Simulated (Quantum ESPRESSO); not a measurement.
# LiBr (Fm-3m): phonons against volume, part 4 of 8

Wanted: mode Grüneisen parameters of LiBr and a free-energy fit over volumes.

What experiment has found for this phase:
- volume expansion coefficient 149.4 1e-6/K and heat capacity C_P per formula unit 48.9 J/mol/K near room temperature (given in “High-Throughput Prediction of Finite-Temperature Properties using the Quasi-Harmonic Approximation”, 2016, arXiv:1603.06924)
- volume expansion coefficient 146.7 1e-6/K near room temperature (given in “Descriptors for thermal expansion in solids”, 2017, arXiv:1701.03966)

Quantum ESPRESSO 7.5; DFT LDA, scalar-relativistic, plane waves, GBRV ultrasoft pseudopotentials.

So far. Step 3 (Relaxation): After the last step pw.x solved the final cell once more on a basis chosen for it, which moves the energy without moving the atoms. Step 4 (Ground state at this cell): On a basis chosen for the relaxed cell the pressure is -0.0060 GPa, small enough for phonons.

### 5. Zone-centre response

In a polar crystal the Born charges and ε∞ give the long-range dipole term that a finite supercell misses. They are those of this k-mesh and were not tested on a denser one; where the gap is small they converge slowly, and the LO modes with them.

ph.in

```
phonons
 &inputph
    prefix='x',
    outdir='./tmp',
    fildyn='x.dyn',
    tr2_ph=1.0d-18,
    epsil=.true.,
 /
0.000000000 0.000000000 0.000000000
```

scf.in

```
 &control
    calculation='scf',
    prefix='x',
    outdir='./tmp',
    pseudo_dir='./pseudo',
    tprnfor=.true.,
    tstress=.true.,
 /
 &system
    ibrav=0,
    nat=2,
    ntyp=2,
    ecutwfc=45.0,
    ecutrho=270.0,
    occupations='fixed',
    nbnd=7,
 /
 &electrons
    conv_thr=1.0d-12,
    mixing_beta=0.7,
    electron_maxstep=100,
 /
ATOMIC_SPECIES
 Li      6.9400  Li.upf
 Br     79.9040  Br.upf
CELL_PARAMETERS angstrom
     0.000000000    2.655046895    2.655046895
     2.655046895    0.000000000    2.655046895
     2.655046895    2.655046895    0.000000000
ATOMIC_POSITIONS crystal
 Li     0.000000000   0.000000000   0.000000000
 Br     0.500000000   0.500000000   0.500000000
K_POINTS automatic
 8 8 8 0 0 0
```

Started as:

```console
OMP_NUM_THREADS=1 mpirun -n 8 ph.x -nk 8 -in ph.in > ph.out
```

What it wrote:

```text
[banner, memory and clock lines left out]
Program PHONON v.7.5

     ./tmp/x.save/

     IMPORTANT: XC functional enforced from input :
     Exchange-correlation= PZ
                           (   1   1   0   0   0   0   0)
     Any further DFT definition will be discarded
     Please, verify this is what you really want

     G-vector sticks info

     Reading collected, re-writing distributed wavefunctions in ./tmp/

     Number and degeneracy of irreps per q-point
       N         xq(1)         xq(2)         xq(3)   N irreps
       1   0.000000000   0.000000000   0.000000000       2
        3   3

     Calculation of q =    0.0000000   0.0000000   0.0000000

     phonons

     bravais-lattice index     =            0
     lattice parameter (alat)  =       7.0955  a.u.
     unit-cell volume          =     252.6057 (a.u.)^3
     number of atoms/cell      =            2
     number of atomic types    =            2
     kinetic-energy cut-off    =      45.0000  Ry
     charge density cut-off    =     270.0000  Ry
     convergence threshold     =      1.0E-18
     beta                      =       0.7000
     number of iterations used =            4
     Exchange-correlation= PZ
                           (   1   1   0   0   0   0   0)

     celldm(1)=    7.09555  celldm(2)=    0.00000  celldm(3)=    0.00000
     celldm(4)=    0.00000  celldm(5)=    0.00000  celldm(6)=    0.00000

     crystal axes: (cart. coord. in units of alat)
               a(1) = (  0.0000  0.7071  0.7071 )
               a(2) = (  0.7071  0.0000  0.7071 )
               a(3) = (  0.7071  0.7071  0.0000 )

     reciprocal axes: (cart. coord. in units 2 pi/alat)
               b(1) = ( -0.7071  0.7071  0.7071 )
               b(2) = (  0.7071 -0.7071  0.7071 )
               b(3) = (  0.7071  0.7071 -0.7071 )

     Atoms inside the unit cell:

     Cartesian axes

     site n.  atom      mass           positions (alat units)
        1  Li      6.9400   tau(    1) = (    0.00000    0.00000    0.00000  )
        2  Br     79.9040   tau(    2) = (    0.70711    0.70711    0.70711  )

     Computing dynamical matrix for
                    q = (   0.0000000   0.0000000   0.0000000 )

     49 Sym.Ops. (with q -> -q+G )

     G cutoff =  344.3310  (  18907 G-vectors)     FFT grid: ( 40, 40, 40)
     G cutoff =  229.5540  (  10369 G-vectors)  smooth grid: ( 32, 32, 32)
     number of k points=    29
                       cart. coord. in units 2pi/alat
        k(    1) = (   0.0000000   0.0000000   0.0000000), wk =   0.0039062
        k(    2) = (   0.0883883   0.0883883  -0.0883883), wk =   0.0312500
        k(    3) = (   0.1767767   0.1767767  -0.1767767), wk =   0.0312500
        k(    4) = (   0.2651650   0.2651650  -0.2651650), wk =   0.0312500
        k(    5) = (  -0.3535534  -0.3535534   0.3535534), wk =   0.0156250
        k(    6) = (   0.1767767   0.0000000   0.0000000), wk =   0.0234375
        k(    7) = (   0.2651650   0.0883883  -0.0883883), wk =   0.0937500
        k(    8) = (   0.3535534   0.1767767  -0.1767767), wk =   0.0937500
        k(    9) = (  -0.2651650  -0.4419417   0.4419417), wk =   0.0937500
        k(   10) = (  -0.1767767  -0.3535534   0.3535534), wk =   0.0937500
        k(   11) = (  -0.0883883  -0.2651650   0.2651650), wk =   0.0937500
        k(   12) = (   0.0000000  -0.1767767   0.1767767), wk =   0.0468750
        k(   13) = (   0.3535534   0.0000000   0.0000000), wk =   0.0234375
        k(   14) = (   0.4419417   0.0883883  -0.0883883), wk =   0.0937500
        k(   15) = (  -0.1767767  -0.5303301   0.5303301), wk =   0.0937500
        k(   16) = (  -0.0883883  -0.4419417   0.4419417), wk =   0.0937500
[...]
k(   22) = (   0.3535534   0.1767767   0.0000000), wk =   0.0937500
        k(   23) = (  -0.2651650  -0.4419417   0.6187184), wk =   0.1875000
        k(   24) = (  -0.1767767  -0.3535534   0.5303301), wk =   0.0937500
        k(   25) = (  -0.1767767  -0.5303301   0.7071068), wk =   0.0937500
        k(   26) = (  -0.0883883  -0.4419417   0.6187184), wk =   0.1875000
        k(   27) = (   0.0000000  -0.3535534   0.5303301), wk =   0.0937500
        k(   28) = (  -0.7071068   0.1767767  -0.0000000), wk =   0.0468750
        k(   29) = (  -0.7071068   0.3535534   0.0000000), wk =   0.0234375

     PseudoPot. # 1 for Li read from file:
     ./pseudo/Li.upf
     Pseudo is Ultrasoft, Zval =  3.0
     Using radial grid of  751 points,  5 beta functions with:
                l(1) =   0
                l(2) =   0
                l(3) =   0
                l(4) =   1
                l(5) =   1
     Q(r) pseudized with 10 coefficients,  rinner =    1.150   1.150   1.150

     PseudoPot. # 2 for Br read from file:
     ./pseudo/Br.upf
     Pseudo is Ultrasoft + core correction, Zval =  7.0
     Using radial grid of  879 points,  6 beta functions with:
                l(1) =   0
                l(2) =   0
                l(3) =   1
                l(4) =   1
                l(5) =   2
                l(6) =   2
     Q(r) pseudized with  8 coefficients,  rinner =    1.100   1.100   1.100
                                                       1.100   1.100

     Mode symmetry, O_h (m-3m)  point group:

     Electric field:
     Dielectric constant
     Born effective charges as d Force / d E

     Atomic displacements:
     There are    2 irreducible representations

     Representation     1      3 modes -  To be done

     Representation     2      3 modes -  To be done

     Alpha used in Ewald sum =   2.8000

     Electric Fields Calculation

      thresh= 1.000E-02 alpha_mix =  0.700 |ddv_scf|^2 =  1.628E-07

      thresh= 4.035E-05 alpha_mix =  0.700 |ddv_scf|^2 =  8.751E-09

      thresh= 9.354E-06 alpha_mix =  0.700 |ddv_scf|^2 =  5.875E-11

      thresh= 7.665E-07 alpha_mix =  0.700 |ddv_scf|^2 =  4.899E-13

      thresh= 6.999E-08 alpha_mix =  0.700 |ddv_scf|^2 =  2.095E-15

      thresh= 4.577E-09 alpha_mix =  0.700 |ddv_scf|^2 =  1.930E-17

      thresh= 4.393E-10 alpha_mix =  0.700 |ddv_scf|^2 =  3.958E-20

     End of electric fields calculation

          Dielectric constant in cartesian axis

          (       3.694573698       0.000000000       0.000000000 )
          (       0.000000000       3.694573698       0.000000000 )
          (       0.000000000       0.000000000       3.694573698 )

          Effective charges (d Force / dE) in cartesian axis without acoustic sum rule applied (asr)

           atom    1  Li    Mean Z*:        1.20738
      Ex  (        1.20738       -0.00000        0.00000 )
      Ey  (       -0.00000        1.20738       -0.00000 )
      Ez  (        0.00000       -0.00000        1.20738 )
           atom    2  Br    Mean Z*:       -1.21361
      Ex  (       -1.21361       -0.00000        0.00000 )
      Ey  (       -0.00000       -1.21361        0.00000 )
      Ez  (        0.00000        0.00000       -1.21361 )

          Effective charges Sum: Mean:       -0.00623
             -0.00623       -0.00000        0.00000
             -0.00000       -0.00623        0.00000
              0.00000        0.00000       -0.00623

          Effective charges (d Force / dE) in cartesian axis with asr applied:
           atom    1  Li    Mean Z*:        1.21049
      E*x (        1.21049        0.00000       -0.00000 )
      E*y (        0.00000        1.21049       -0.00000 )
      E*z (       -0.00000       -0.00000        1.21049 )
           atom    2  Br    Mean Z*:       -1.21049
      E*x (       -1.21049       -0.00000        0.00000 )
      E*y (       -0.00000       -1.21049        0.00000 )
      E*z (        0.00000        0.00000       -1.21049 )

     Representation #   1 modes #   1   2   3

     Self-consistent Calculation

      thresh= 1.000E-02 alpha_mix =  0.700 |ddv_scf|^2 =  1.314E-07

      thresh= 3.625E-05 alpha_mix =  0.700 |ddv_scf|^2 =  6.037E-09

      thresh= 7.770E-06 alpha_mix =  0.700 |ddv_scf|^2 =  3.204E-10

      thresh= 1.790E-06 alpha_mix =  0.700 |ddv_scf|^2 =  7.790E-13

      thresh= 8.826E-08 alpha_mix =  0.700 |ddv_scf|^2 =  4.419E-15

      thresh= 6.648E-09 alpha_mix =  0.700 |ddv_scf|^2 =  1.212E-17

      thresh= 3.482E-10 alpha_mix =  0.700 |ddv_scf|^2 =  1.690E-19

     End of self-consistent calculation

     Convergence has been achieved

     Representation #   2 modes #   4   5   6

     Self-consistent Calculation

      thresh= 1.000E-02 alpha_mix =  0.700 |ddv_scf|^2 =  8.361E-08

      thresh= 2.892E-05 alpha_mix =  0.700 |ddv_scf|^2 =  2.821E-09

      thresh= 5.312E-06 alpha_mix =  0.700 |ddv_scf|^2 =  1.257E-10

      thresh= 1.121E-06 alpha_mix =  0.700 |ddv_scf|^2 =  1.074E-12

      thresh= 1.037E-07 alpha_mix =  0.700 |ddv_scf|^2 =  2.809E-15

      thresh= 5.300E-09 alpha_mix =  0.700 |ddv_scf|^2 =  9.861E-18

      thresh= 3.140E-10 alpha_mix =  0.700 |ddv_scf|^2 =  1.516E-19

     End of self-consistent calculation

     Convergence has been achieved

     Number of q in the star =    1
     List of q in the star:
          1   0.000000000   0.000000000   0.000000000

          Dielectric constant in cartesian axis

          (       3.694573698       0.000000000       0.000000000 )
          (       0.000000000       3.694573698       0.000000000 )
          (       0.000000000       0.000000000       3.694573698 )

          Effective charges (d Force / dE) in cartesian axis without acoustic sum rule applied (asr)

           atom    1  Li    Mean Z*:        1.20738
      Ex  (        1.20738       -0.00000        0.00000 )
      Ey  (       -0.00000        1.20738       -0.00000 )
      Ez  (        0.00000       -0.00000        1.20738 )
           atom    2  Br    Mean Z*:       -1.21361
      Ex  (       -1.21361       -0.00000        0.00000 )
      Ey  (       -0.00000       -1.21361        0.00000 )
      Ez  (        0.00000        0.00000       -1.21361 )

          Effective charges Sum: Mean:       -0.00623
             -0.00623       -0.00000        0.00000
             -0.00000       -0.00623        0.00000
              0.00000        0.00000       -0.00623

          Effective charges (d Force / dE) in cartesian axis with asr applied:
           atom    1  Li    Mean Z*:        1.21049
      E*x (        1.21049        0.00000       -0.00000 )
      E*y (        0.00000        1.21049       -0.00000 )
      E*z (       -0.00000       -0.00000        1.21049 )
           atom    2  Br    Mean Z*:       -1.21049
      E*x (       -1.21049       -0.00000        0.00000 )
      E*y (       -0.00000       -1.21049        0.00000 )
      E*z (        0.00000        0.00000       -1.21049 )

     Diagonalizing the dynamical matrix

     q = (    0.000000000   0.000000000   0.000000000 )

 **************************************************************************
     freq (    1) =       0.161729 [THz] =       5.394713 [cm-1]
     freq (    2) =       0.161729 [THz] =       5.394713 [cm-1]
     freq (    3) =       0.161729 [THz] =       5.394713 [cm-1]
     freq (    4) =       5.954895 [THz] =     198.633908 [cm-1]
     freq (    5) =       5.954895 [THz] =     198.633908 [cm-1]
     freq (    6) =       5.954895 [THz] =     198.633908 [cm-1]
 **************************************************************************

     Mode symmetry, O_h (m-3m)  point group:

     freq (   1-   3) =          5.4  [cm-1]   --> T_1u G_15  G_4- I
     freq (   4-   6) =        198.6  [cm-1]   --> T_1u G_15  G_4- I
```

The job ended after 32 s (8 MPI ranks of Intel Xeon at 2.70GHz, shared host; 4.2 min of CPU time).

This step gave:

```yaml
gamma_frequencies: 5.39, 5.39, 5.39, 198.6, 198.6, 198.6 cm⁻¹ (negative: imaginary)
gamma_symmetry: T_1u G_15 G_4- I, T_1u G_15 G_4- I, T_1u G_15 G_4- I, T_1u G_15 G_4- I, T_1u G_15 G_4- I, T_1u G_15 G_4- I
```

ε∞:

```
3.69 0.00 0.00
0.00 3.69 0.00
0.00 0.00 3.69
```

Born charge (rows field, columns displacement), before the sum rule (e), principal values of the symmetric part by kind of site:

```csv
atom,atoms with these values,low,middle,high,mean
Li1,1,1.21,1.21,1.21,1.21
Br2,1,-1.21,-1.21,-1.21,-1.21
```

In full for Br2:

```
-1.21  0.00  0.00
 0.00 -1.21  0.00
 0.00  0.00 -1.21
```

The Born charges sum to zero within 0.0062 e; the rest is removed before use. Acoustic frequencies in this log differ from zero by the error of the sum rule, which ph.x does not impose.

(Part 4 of 8 ends here.)

[Logs are printed without paths, hosts, clocks, repeated set-up lines and the standing remarks that a program may print on its own settings, such as how far it seeks lower states.]

[Hosts, paths, dates, database ids (printed as entryN), source tags and the programs' standing remarks are cut or masked in the printed files.]

[A step with changed settings may run another functional than the one named; its input shows which.]

[Of the runs on displaced cells, only some may be shown.]
